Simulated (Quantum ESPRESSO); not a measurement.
Ta (P6_3/mmc): from the cell to the phonon bands. The structure is hexagonal, space group P6_3/mmc (No. 194). The conventional cell has a = 2.830 Å, b = 2.830 Å, c = 5.059 Å, α = 90.00°, β = 90.00°, γ = 120.00°. Ta has 12 Ta at 2.83 to 3.01 Å nearest. The calculation used DFT LDA, scalar-relativistic, plane waves, PseudoDojo norm-conserving pseudopotentials in Quantum ESPRESSO 7.5, with cutoff 64 Ry, 16×16×8 k-mesh, Marzari-Vanderbilt occupations, smearing width 0.02 Ry, response threshold 1.00e-18, 2×2×2 q-mesh in one of its runs. The space group after relaxation is P6_3/mmc and the volume per atom is 17.5 Å³. The highest optical zone-centre mode (no LO-TO term) is 194.3 cm⁻¹ and the lowest optical zone-centre mode is -55.0 cm⁻¹. The q mesh is 2×2×2 and the lowest mode on the q mesh (acoustic ones at the zone centre apart) is -55.0 cm⁻¹. For “imaginary modes on the q mesh” the answer is yes. Ta (P6_3/mmc) is unstable: a mode solved on the 2×2×2 mesh is imaginary, 55i cm⁻¹; its spectrum reaches 194 cm⁻¹. At the LDA level the optical modes of Ta (P6_3/mmc) at the zone centre run from 55i to 194 cm⁻¹, so the structure is a saddle point, with 2 modes beyond 10i cm⁻¹ there. This is not the structure that Ta takes at ambient pressure and room temperature (bcc); it is a model or a phase of other conditions. The most unstable solved mode lies at the zone centre, but modes at other wavevectors are imaginary too, so the distortion may enlarge the cell. These are harmonic frequencies at zero temperature: anharmonic shifts and linewidths and thermal expansion are left out. Spin-orbit coupling is left out, which can matter for the heavy elements here. In a metal the frequencies hang on the k mesh and the smearing, most of all near Kohn anomalies. The q mesh stands for a supercell only 5.7 Å across, so branches between the solved wavevectors are rough. The structure comes from a database and need not be the phase that is stable at ambient conditions.

Wall times in the study that this comes from, which may hold more runs than are used here (LDA, Ta, 2 atoms), on shared hosts:

| program | run | k-mesh | cutoff | q-mesh | hardware | runs | wall time |
| --- | --- | --- | --- | --- | --- | --- | --- |
| Quantum ESPRESSO's pw.x | SCF | 9×9×4 | 64 Ry | – | 4 MPI ranks of Arm Neoverse V2 | 1 | 4.2 s |
| Quantum ESPRESSO's pw.x | cell relaxation | 15×15×8 | 77 Ry | – | 4 MPI ranks of Arm Neoverse V2 | 1 | 2.1 min |
| Quantum ESPRESSO's pw.x | SCF | 16×16×8 | 64 Ry | – | 4 MPI ranks of Arm Neoverse V2 | 1 | 22 s |
| Quantum ESPRESSO's ph.x | phonons by linear response | 16×16×8 | 64 Ry | 2×2×2 | 4 MPI ranks of Arm Neoverse V2 | 1 | 43 min |
| Quantum ESPRESSO's q2r.x | real-space force constants | 16×16×8 | 64 Ry | 2×2×2 | 1 thread of Arm Neoverse V2 | 1 | 0.45 s |
| Quantum ESPRESSO's matdyn.x | phonon dispersion | 16×16×8 | 64 Ry | 2×2×2 | 1 thread of Arm Neoverse V2 | 2 | 0.45 s each |
| Quantum ESPRESSO's matdyn.x | phonon density of states | 16×16×8 | 64 Ry | 2×2×2 | 1 thread of Arm Neoverse V2 | 1 | 5.1 s |
| Quantum ESPRESSO's dynmat.x | zone-centre modes, IR and Raman | 16×16×8 | 64 Ry | – | 1 thread of Arm Neoverse V2 | 3 | 0.44 to 0.45 s each |

Each time is that of one step. Some steps read the files of earlier runs, which need not all be listed here.

[Hosts, paths, dates, database ids (printed as entryN), source tags and the programs' standing remarks are cut or masked in the printed files.]
